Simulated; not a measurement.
**GaN (F-43m): V_N-V_Ga, q = 0**

Wanted: the geometry of V_N-V_Ga at charge 0 in GaN (F-43m), and the states that it brings. We take a cell of 54 host atoms with 1 N and 1 Ga taken out.

Main program and level: unnamed code; plane-wave PAW DFT, r2SCAN; relaxation and single points of a defect supercell.

**1. Set-up**

The cell holds 52 atoms: 26 Ga and 26 N. Its edges and angles: a = 9.542 Å, b = 9.542 Å, c = 9.542 Å, α = 60.0°, β = 60.0°, γ = 60.0°. It derives from GaN (space group F-43m). Nearest the centre at fractional (0.375, 0.375, 0.542): N24 at 2.45 Å, Ga43 at 2.45 Å, Ga31 at 2.45 Å, N12 at 2.45 Å, Ga27 at 2.45 Å, N28 at 2.45 Å, Ga45 at 3.33 Å, N22 at 3.33 Å.

Structure file:

```xyz
52
Lattice="0.0000 6.7473 6.7473 6.7473 0.0000 6.7473 6.7473 6.7473 0.0000" Properties=species:S:1:pos:R:3 pbc="T T T"
Ga    0.0000    0.0000    0.0000
N     1.1245    1.1245    1.1245
Ga    2.2491    2.2491    0.0000
N     3.3736    3.3736    1.1245
Ga    4.4982    4.4982    0.0000
N     5.6227    5.6227    1.1245
Ga    2.2491    0.0000    2.2491
N     3.3736    1.1245    3.3736
Ga    4.4982    2.2491    2.2491
N     5.6227    3.3736    3.3736
Ga    6.7473    4.4982    2.2491
N     7.8718    5.6227    3.3736
Ga    4.4982    0.0000    4.4982
N     5.6227    1.1245    5.6227
Ga    6.7473    2.2491    4.4982
N     7.8718    3.3736    5.6227
Ga    8.9964    4.4982    4.4982
N    10.1209    5.6227    5.6227
Ga    0.0000    2.2491    2.2491
N     1.1245    3.3736    3.3736
Ga    2.2491    4.4982    2.2491
N     3.3736    5.6227    3.3736
Ga    4.4982    6.7473    2.2491
N     5.6227    7.8718    3.3736
Ga    2.2491    2.2491    4.4982
N     3.3736    3.3736    5.6227
Ga    4.4982    4.4982    4.4982
N     7.8718    7.8718    5.6227
Ga    4.4982    2.2491    6.7473
N     5.6227    3.3736    7.8718
Ga    6.7473    4.4982    6.7473
N     7.8718    5.6227    7.8718
Ga    8.9964    6.7473    6.7473
N    10.1209    7.8718    7.8718
Ga    0.0000    4.4982    4.4982
N     1.1245    5.6227    5.6227
Ga    2.2491    6.7473    4.4982
N     3.3736    7.8718    5.6227
Ga    4.4982    8.9964    4.4982
N     5.6227   10.1209    5.6227
Ga    2.2491    4.4982    6.7473
N     3.3736    5.6227    7.8718
Ga    4.4982    6.7473    6.7473
N     5.6227    7.8718    7.8718
Ga    6.7473    8.9964    6.7473
N     7.8718   10.1209    7.8718
Ga    4.4982    4.4982    8.9964
N     5.6227    5.6227   10.1209
Ga    6.7473    6.7473    8.9964
N     7.8718    7.8718   10.1209
Ga    8.9964    8.9964    8.9964
N    10.1209   10.1209   10.1209
```

Known beforehand: the electronic dielectric constant, 6.00, and the static one, 10.56, computed on the host (DFPT, PBEsol, on the r2SCAN cell), and a cell off the functional's own equilibrium shifts the ionic part.

The cell's shortest repeat is 9.5 Å.

**2. Geometry, r2SCAN**

Random displacements of about 0.05 Å break the site symmetry at the start, so that the relaxation can reach a distorted minimum if there is one. Forces are taken on a 2×2×2 shifted mesh.

A first try with fixed occupations did not converge (130 cycles in all, 3.5 min). This run has a Fermi–Dirac width of 0.01 eV.

Contents of q0.relax_smeared/input.yaml:

```yaml
crystal:
  lattice:
    - [0.0, 2.24909694, 2.24909694]
    - [2.24909694, 0.0, 2.24909694]
    - [2.24909694, 2.24909694, 0.0]
  atoms:
    - { symbol: Ga, position: [0.0, 0.0, 0.0] }
    - { symbol: "N", position: [0.25, 0.25, 0.25] }
  supercell: [3, 3, 3]
  defects: [{ vacancy: 27 }, { vacancy: 28 }]
basis:
  ecutwfc: 500
  xc_grid: 2
hamiltonian:
  xc: r2scan
  pseudopotentials: { kind: paw, paw: { folder: soft_1 } }
kpoints:
  mp_grid: { grid: [2, 2, 2], shift: [0.5, 0.5, 0.5] }
scf:
  occupations: { method: fermi_dirac, width: 0.01 }
  max_iter: 80
output:
  forces: true
  charged_corrections:
    epsilon: 6.0
    static_epsilon: 10.56
    defect_position: [0.375, 0.375, 0.541667]
relax:
  f_tol: 0.02
  max_steps: 80
  random_displacement: { amplitude: 0.05, seed: 7972 }
checkpoint:
  write: "../q0.relax_smeared.run"
  compress: false
  write_wavefunctions: true
  write_every: 100000
```

On the command line:

```bash
> dft run input.yaml --threads 8 --pin off --max-ram 15073MiB --backend cpu --events-out ev --progress --plain --runs-dir out
```

Numbers of over 12 decimals in the logs are rounded to 6 here.

Output:

```text
[... repeated set-up lines and file paths are left out, and long positions are rounded to six places ...]
Engine: dft, aarch64-unknown-linux-gnu
Pseudopotentials: kind: paw
Pseudopotential: Ga, paw, valence charge 13, recommended cutoff 500 eV (meta_gga), soft_1/Ga.paw
Pseudopotential: N, paw, valence charge 5, recommended cutoff 500 eV (meta_gga), soft_1/N.paw
Functional definition: r2SCAN
  parameter k0 = 0.174
  parameter k1 = 0.065
  parameter a1 = 4.9479
  exchange = r2scan_x(k0 = k0, k1 = k1, a1 = a1)
  correlation = r2scan_c
Crystal: 52 atoms, lattice volume = 614.353 Å³
Basis set: ecut = 500 eV, 15593 PW (Γ), exchange–correlation on 144×144×144 points (8 copies of the dense FFT grid, shifted against one another)
Bands: 286, of which v1, the nominal top of the filled ones, is band 234 counted from 1 (233 counted from 0)
Symmetry: 1 space group operations
k-points: 4 of 8 (time reversal used)
Non-local potential: Ga, projectors of the file, l = 0: 2, l = 1: 2, l = 2: 3, l = 3: 1
Non-local potential: N, projectors of the file, l = 0: 2, l = 1: 2, l = 2: 1
PAW form: soft (Blöchl's): semilocal exchange-correlation on the pseudo side does not see the compensation charge
PAW frozen core: Ga, regenerated for the run's functional (the file was generated under x = pbe(κ = 0.804, μ = 0.219515), c = pbe(β = 0.066725))
PAW frozen core: N, regenerated for the run's functional (the file was generated under x = pbe(κ = 0.804, μ = 0.219515), c = pbe(β = 0.066725))
PAW one-centre angular grid: Ga, 590 points (default); XC on 160 Gauss nodes
PAW one-centre angular grid: N, 302 points (default); XC on 160 Gauss nodes
Initial density: superposition of atomic densities (chi_scale 0.1, normalization cell, long waves kept (reshape's long-wave potential 0.19 eV rms))
Initial wavefunctions: pseudopotential atomic-orbital guess
Functional: x = r2scan, c = r2scan; τ floored in thin density (d = 2e-4 eV/Å³)
SCF iter   1: F=—  HF=-108589.025268 eV  |F-HF|=—  |Δ(HF+E_count)|=         —  Δρ=1.12e-1  dr2=6.45e1  dr2_τ=7.13e0  ethr=3.10e-3  ⟨swp⟩=5.5  Hψ=3677  notcnv=0  defer=3
preconditioner: auto → Kerker (q_TF=auto, 2.607 Å⁻¹)  [metal: Δε(μ)=0.018 eV  Ē_g=17.574 eV  σ=0.010 eV  W_gap=0.42  n_scr=168 (ndim 8)  ℏωp=32.4 eV  f_vac=0.006  D(μ)=21.72/eV (n_scr^D=168)]
SCF iter   2: F=—  HF=-108576.873915 eV  |F-HF|=—  |Δ(HF+E_count)|=    1.22e1  Δρ=5.61e-2  dr2=1.39e1  dr2_τ=8.24e-1  ethr=3.10e-3  ⟨swp⟩=2.0  Hψ=2278  notcnv=0  defer=182
SCF iter   3: F=—  HF=-108578.901757 eV  |F-HF|=—  |Δ(HF+E_count)|=    2.03e0  Δρ=3.78e-2  dr2=1.57e1  dr2_τ=1.01e0  ethr=2.97e-3  ⟨swp⟩=3.0  Hψ=1933  notcnv=0  defer=182
SCF iter   4: F=—  HF=-108577.217584 eV  |F-HF|=—  |Δ(HF+E_count)|=    1.68e0  Δρ=1.98e-2  dr2=3.52e0  dr2_τ=1.96e-1  ethr=2.97e-3  ⟨swp⟩=2.0  Hψ=2186  notcnv=0  defer=182
SCF iter   5: F=—  HF=-108577.738855 eV  |F-HF|=—  |Δ(HF+E_count)|=   5.21e-1  Δρ=3.26e-2  dr2=1.05e1  dr2_τ=6.22e-1  ethr=7.53e-4  ⟨swp⟩=2.5  Hψ=2108  notcnv=0  defer=182  recentre
SCF iter   6: F=—  HF=-108577.157610 eV  |F-HF|=—  |Δ(HF+E_count)|=   5.81e-1  Δρ=1.57e-2  dr2=2.41e0  dr2_τ=6.63e-2  ethr=7.53e-4  ⟨swp⟩=2.5  Hψ=1921  notcnv=0  defer=182
SCF iter   7: F=—  HF=-108577.064869 eV  |F-HF|=—  |Δ(HF+E_count)|=   9.27e-2  Δρ=1.01e-2  dr2=9.95e-1  dr2_τ=3.18e-2  ethr=5.14e-4  ⟨swp⟩=1.5  Hψ=1148  notcnv=0  defer=182
SCF iter   8: F=—  HF=-108577.125221 eV  |F-HF|=—  |Δ(HF+E_count)|=   6.04e-2  Δρ=1.48e-2  dr2=2.23e0  dr2_τ=7.88e-2  ethr=2.13e-4  ⟨swp⟩=2.0  Hψ=1127  notcnv=0  defer=182
SCF iter   9: F=—  HF=-108577.065082 eV  |F-HF|=—  |Δ(HF+E_count)|=   6.01e-2  Δρ=4.46e-3  dr2=2.57e-1  dr2_τ=4.68e-3  ethr=2.13e-4  ⟨swp⟩=1.0  Hψ=1049  notcnv=0  defer=182
SCF iter  10: F=—  HF=-108577.059506 eV  |F-HF|=—  |Δ(HF+E_count)|=   5.58e-3  Δρ=2.99e-3  dr2=1.30e-1  dr2_τ=3.58e-3  ethr=5.50e-5  ⟨swp⟩=2.0  Hψ=989  notcnv=0  defer=182
SCF iter  11: F=—  HF=-108577.055498 eV  |F-HF|=—  |Δ(HF+E_count)|=   4.01e-3  Δρ=1.48e-3  dr2=3.30e-2  dr2_τ=1.66e-4  ethr=2.77e-5  ⟨swp⟩=2.0  Hψ=969  notcnv=0  defer=182
SCF iter  12: F=—  HF=-108577.054459 eV  |F-HF|=—  |Δ(HF+E_count)|=   1.04e-3  Δρ=3.97e-4  dr2=2.32e-3  dr2_τ=2.16e-5  ethr=7.06e-6  ⟨swp⟩=1.0  Hψ=962  notcnv=0  defer=182
SCF iter  13: F=—  HF=-108577.054344 eV  |F-HF|=—  |Δ(HF+E_count)|=   1.15e-4  Δρ=1.18e-4  dr2=1.57e-4  dr2_τ=4.98e-6  ethr=4.96e-7  ⟨swp⟩=1.2  Hψ=1101  notcnv=0  defer=182
SCF iter  14: F=—  HF=-108577.054340 eV  |F-HF|=—  |Δ(HF+E_count)|=   4.00e-6  Δρ=8.71e-5  dr2=7.43e-5  dr2_τ=3.16e-6  ethr=3.35e-8  ⟨swp⟩=2.0  Hψ=1063  notcnv=0  defer=182
SCF iter  15: F=—  HF=-108577.054350 eV  |F-HF|=—  |Δ(HF+E_count)|=   1.05e-5  Δρ=2.13e-4  dr2=4.52e-4  dr2_τ=1.95e-5  ethr=1.59e-8  ⟨swp⟩=2.0  Hψ=1804  notcnv=0  defer=182  recentre
SCF iter  16: F=-108577.054335 eV  HF=-108577.054338 eV  |F-HF|=2.37e-6  |Δ(HF+E_count)|=   1.24e-5  Δρ=2.13e-5  dr2=3.80e-6  dr2_τ=1.00e-7  ethr=2.14e-9  ⟨swp⟩=2.0  Hψ=3019  notcnv=0
SCF 1 converged in 16 iterations: F = -108577.054335 eV  dr2 = 3.80e-6
  greatest PAW one-centre occupation: 0.994 electrons in one spin orbital (limit 2), on the Ga atom at site 44 (counted from 0), in its partial waves of l = 2
relax step   1: F+E_penalty+E_count = -108577.05433521 eV  Δ(F+E_penalty+E_count) = +0.000e0 eV  max|allowed force component| = 1.862e0 eV/Å  Δτ_max = 0.0000 Å  (16 SCF iters, dr2 threshold 1.00e-5 eV, accepted)
[... the SCF cycles and remarks between the steps are left out from here to the last step ...]
relax step   2: F+E_penalty+E_count = -108578.25030852 eV  Δ(F+E_penalty+E_count) = -1.196e0 eV  max|allowed force component| = 9.465e-1 eV/Å  Δτ_max = 0.1044 Å  (14 SCF iters, dr2 threshold 1.00e-4 eV, accepted)
relax step   3: F+E_penalty+E_count = -108578.66676034 eV  Δ(F+E_penalty+E_count) = -4.165e-1 eV  max|allowed force component| = 2.327e-1 eV/Å  Δτ_max = 0.0677 Å  (11 SCF iters, dr2 threshold 5.60e-5 eV, accepted)
relax step   4: F+E_penalty+E_count = -108578.78648514 eV  Δ(F+E_penalty+E_count) = -1.197e-1 eV  max|allowed force component| = 2.373e-1 eV/Å  Δτ_max = 0.0968 Å  (18 SCF iters, dr2 threshold 3.38e-6 eV, accepted)
relax step   5: F+E_penalty+E_count = -108578.94232728 eV  Δ(F+E_penalty+E_count) = -1.558e-1 eV  max|allowed force component| = 4.317e-1 eV/Å  Δτ_max = 0.1960 Å  (9 SCF iters, dr2 threshold 3.52e-6 eV, accepted)
relax step   6: F+E_penalty+E_count = -108578.90494385 eV  Δ(F+E_penalty+E_count) = +3.738e-2 eV  max|allowed force component| = 6.542e-1 eV/Å  Δτ_max = 0.0553 Å  (6 SCF iters, dr2 threshold 1.00e-4 eV, rejected (line search))
relax step   7: F+E_penalty+E_count = -108578.98573348 eV  Δ(F+E_penalty+E_count) = -4.341e-2 eV  max|allowed force component| = 7.923e-2 eV/Å  Δτ_max = 0.0277 Å  (9 SCF iters, accepted)
relax step   8: F+E_penalty+E_count = -108578.98745779 eV  Δ(F+E_penalty+E_count) = -1.724e-3 eV  max|allowed force component| = 5.581e-2 eV/Å  Δτ_max = 0.0089 Å  (8 SCF iters, accepted)
SCF iter   1: F=—  HF=-108578.987401 eV  |F-HF|=—  |Δ(HF+E_count)|=         —  Δρ=5.21e-4  dr2=6.92e-4  dr2_τ=1.33e-3  ethr=1.47e-6  ⟨swp⟩=4.0  Hψ=2821  notcnv=0  defer=183
SCF iter   2: F=—  HF=-108578.987947 eV  |F-HF|=—  |Δ(HF+E_count)|=   5.46e-4  Δρ=2.68e-4  dr2=1.55e-4  dr2_τ=5.21e-6  ethr=1.48e-7  ⟨swp⟩=2.0  Hψ=2269  notcnv=0  defer=183
SCF iter   3: F=—  HF=-108578.987945 eV  |F-HF|=—  |Δ(HF+E_count)|=   2.11e-6  Δρ=6.98e-5  dr2=3.46e-5  dr2_τ=4.35e-6  ethr=3.30e-8  ⟨swp⟩=2.0  Hψ=1805  notcnv=0  defer=183
SCF iter   4: F=—  HF=-108578.987906 eV  |F-HF|=—  |Δ(HF+E_count)|=   3.82e-5  Δρ=2.45e-5  dr2=4.29e-6  dr2_τ=4.74e-7  ethr=7.39e-9  ⟨swp⟩=2.0  Hψ=1805  notcnv=0  defer=183
SCF iter   5: F=—  HF=-108578.987907 eV  |F-HF|=—  |Δ(HF+E_count)|=   6.14e-7  Δρ=1.01e-5  dr2=8.84e-7  dr2_τ=4.13e-8  ethr=9.17e-10  ⟨swp⟩=2.0  Hψ=1805  notcnv=0  defer=183
SCF iter   6: F=—  HF=-108578.987907 eV  |F-HF|=—  |Δ(HF+E_count)|=   1.52e-8  Δρ=4.89e-6  dr2=2.13e-7  dr2_τ=2.03e-8  ethr=1.89e-10  ⟨swp⟩=2.0  Hψ=1855  notcnv=0  defer=183
SCF iter   7: F=-108578.987907 eV  HF=-108578.987907 eV  |F-HF|=2.33e-9  |Δ(HF+E_count)|=   2.50e-8  Δρ=1.63e-6  dr2=2.40e-8  dr2_τ=1.22e-9  ethr=2.14e-11  ⟨swp⟩=4.0  Hψ=3122  notcnv=0
SCF 9 converged in 7 iterations: F = -108578.987907 eV  dr2 = 2.40e-8
relax step   9: F+E_penalty+E_count = -108578.98790696 eV  Δ(F+E_penalty+E_count) = -4.492e-4 eV  max|allowed force component| = 1.303e-2 eV/Å  Δτ_max = 0.0036 Å  (7 SCF iters, accepted)
NSCF: frozen V_eff on 4 k-points
the band table was solved once a step of the walk had ended and its energy, with any forces and stress, was formed, with the checks that follow a solve (4201 applications of the Hamiltonian). They found nothing against the state; [...]
iter 1 solved again at ethr=5.14e-12 eV; its pass at ethr=3.10e-3 eV (dr2=2.40e-8 eV) is discarded
SCF iter   1: F=—  HF=-108578.987907 eV  |F-HF|=—  |Δ(HF+E_count)|=         —  Δρ=1.63e-6  dr2=2.40e-8  dr2_τ=1.22e-9  ethr=5.14e-12  ⟨swp⟩=1.0  Hψ=3176  notcnv=0
SCF iter   2: F=-108578.987907 eV  HF=-108578.987907 eV  |F-HF|=1.15e-9  |Δ(HF+E_count)|=   3.06e-9  Δρ=9.30e-7  dr2=8.10e-9  dr2_τ=3.07e-10  ethr=5.13e-12  ⟨swp⟩=3.0  Hψ=2940  notcnv=0
SCF 10 converged in 2 iterations: F = -108578.987907 eV  dr2 = 8.10e-9
NSCF: frozen V_eff on 4 k-points
the band table was solved once a step of the walk had ended and its energy, with any forces and stress, was formed, with the checks that follow a solve (3486 applications of the Hamiltonian). They found nothing against the state; [...]
SCF converged after 2 iterations
Free energy (F): -108578.987907 eV
Harris-Foulkes:  -108578.987907 eV  (|F-HF|=1.15e-9)
Internal energy: -108578.987907 eV  (E = F + TS)
E sigma→0 (E₀):  -108578.987907 eV
Fermi energy:    10.076995 eV
--- Per-component energies (eV) ---
  E_band       = -668.018175
  E_kinetic    = 6249.914992
  E_local      = -39780.799420  (includes V_loc(G=0)·N_el)
  E_nonlocal   = -1384.074352
  E_hartree    = 24710.574499
  E_xc         = -3011.448743
  E_vxc        = -3640.549435  (∫ρ·V_xc dr)
  E_paw        = -55664.730867  (= ΣΔE_a)
  E_vpaw       = -11733.182735  (= ΣTr[D̂ρ^β])
  E_aug_tail   = 0.000592  (compensation charges beyond the density's cutoff)
  E_vtau       = 199.519526  (kinetic-family band-sum trace: ∫τ·v_τ [+ j·A + Jᵃ·Aᵃ] dr)
  E_ewald      = -39680.676224
  E_core_change = -17.748384  (= ΣΔE_core)
  E_smearing   = -0.000000  (= −TS)
  E_closure    = -0.000000  (closes the sum)
  Σ components = -108578.987907   (vs F -108578.987907, Δ=0.00e0)
--- Forces (eV/Å), atoms counted from 1 ---
  atom   1  Ga     0.00050038     0.00207398     0.00248063
  atom   2  N     -0.00385890    -0.00426499    -0.00049269
  [... 7 atoms left out ...]
  atom  10  N     -0.00145044     0.00600747    -0.00862491
  atom  11  Ga    -0.00146993     0.00524092     0.00244446
  atom  12  N     -0.00469288    -0.00168680     0.00022278
  [... 9 atoms left out ...]
  atom  22  N      0.00440355     0.00051890    -0.00737602
  atom  23  Ga     0.00413465    -0.00220280     0.00032106
  atom  24  N     -0.00198737    -0.00424778    -0.00041020
  [... 2 atoms left out ...]
  atom  27  Ga     0.00258790    -0.00133173     0.00273435
  atom  28  N     -0.00363665    -0.00448643     0.00353211
  [... 2 atoms left out ...]
  atom  31  Ga    -0.00569578    -0.00531032    -0.00083994
  [... 11 atoms left out ...]
  atom  43  Ga    -0.00242419    -0.00950154     0.00239685
  [... 9 atoms left out ...]
  max |Σ_I F_I| component: 5.62e-3 eV/Å
--- Band table (eV) ---
  k-point 0: bands = ["-7.9832", "-7.6252", "-7.5513", "-7.4384", [... 278 left out ...] "18.2019", "18.2519", "18.3905", "18.4605"]
  k-point 1: bands = ["-7.8880", "-7.6175", "-7.5700", "-7.5182", [... 278 left out ...] "17.9827", "18.1677", "18.1767", "18.4821"]
  [... further k-points left out ...]
--- Relaxed structure (9 steps of the walk, 8 accepted, 0 SCFs on fresh bases) ---
  F+E_penalty+E_count = -108578.98790696 eV   max|allowed force component| = 1.303e-2 eV/Å
  atoms:
    - { symbol: Ga, position: [0.000427, 0.001169, -0.001459] }
    - { symbol: N, position: [0.082593, 0.083297, 0.084802] }
    [... 7 atoms left out ...]
    - { symbol: N, position: [0.081506, 0.417788, 0.418397] }
    - { symbol: Ga, position: [0.001315, 0.333412, 0.672942] }
    - { symbol: N, position: [0.072548, 0.421764, 0.751461] }
    [... 9 atoms left out ...]
    - { symbol: N, position: [0.417050, 0.082213, 0.418402] }
    - { symbol: Ga, position: [0.332710, 0.002023, 0.672937] }
    - { symbol: N, position: [0.421045, 0.073303, 0.751419] }
    [... 2 atoms left out ...]
    - { symbol: Ga, position: [0.319356, 0.320049, 0.321209] }
    - { symbol: N, position: [0.421131, 0.421809, 0.751552] }
    [... 2 atoms left out ...]
    - { symbol: Ga, position: [0.319378, 0.706396, 0.321285] }
    [... 11 atoms left out ...]
    - { symbol: Ga, position: [0.705713, 0.320022, 0.321337] }
    [... 9 atoms left out ...]
```

Wall time 4.5 min (8 threads of Arm Neoverse V2, shared host); peak memory 5.2 GiB.

Step by step:

| step | energy less that of the first step (eV) | largest force component (eV/Å) |
| --- | --- | --- |
| 1 | 0.0000 | 1.8620 |
| 2 | -1.1960 | 0.9465 |
| 3 | -1.6124 | 0.2327 |
| 4 | -1.7322 | 0.2373 |
| 5 | -1.8880 | 0.4317 |
| 6 | -1.8506 | 0.6542 |
| 7 | -1.9314 | 0.0792 |
| 8 | -1.9331 | 0.0558 |
| 9 | -1.9336 | 0.0130 |

Relaxation step 6 was tried and not accepted.

The atoms that moved most (Å, from the sites as typed, ahead of the random displacement, the mean shift of all atoms taken out):

| atom | dx | dy | dz | length |
| --- | --- | --- | --- | --- |
| Ga27 | -0.173 | -0.173 | -0.186 | 0.307 |
| Ga43 | -0.172 | 0.186 | 0.171 | 0.306 |
| Ga31 | 0.185 | -0.172 | 0.171 | 0.306 |
| Ga19 | -0.010 | -0.076 | 0.076 | 0.108 |
| Ga7 | -0.076 | -0.010 | 0.076 | 0.108 |
| Ga25 | -0.076 | -0.076 | 0.009 | 0.107 |
| N28 | 0.044 | 0.044 | 0.062 | 0.088 |
| N12 | 0.043 | -0.060 | -0.041 | 0.084 |

The largest force component ends at 0.0130 eV/Å, within the tolerance of 0.02 eV/Å. The energy fell by 1.93 eV, counted from the randomly displaced start.

The atoms nearest to the centre after the run:

| atom | distance (Å) |
| --- | --- |
| N24 | 2.518 |
| N12 | 2.523 |
| N28 | 2.525 |
| Ga43 | 2.733 |
| Ga27 | 2.735 |
| Ga31 | 2.737 |
| Ga23 | 3.297 |
| Ga39 | 3.298 |
| Ga11 | 3.300 |
| Ga45 | 3.301 |
| Ga33 | 3.304 |
| Ga17 | 3.304 |
| N38 | 3.323 |
| N22 | 3.323 |
| N44 | 3.325 |
| N10 | 3.326 |

[end of part 1 of 2]

[Logs are printed without paths, hosts, clocks, repeated set-up lines and the standing remarks that a program may print on its own settings, such as how far it seeks lower states.]

[Hosts, paths, dates, database ids (printed as entryN), source tags and the programs' standing remarks are cut or masked in the printed files.]

[A defect's name tells the site on which it was built; relaxed atoms can leave that site.]

[For some hosts the program warned that the k-mesh of the response run may be too coarse for force constants and the static dielectric constant; such warnings are not shown here.]
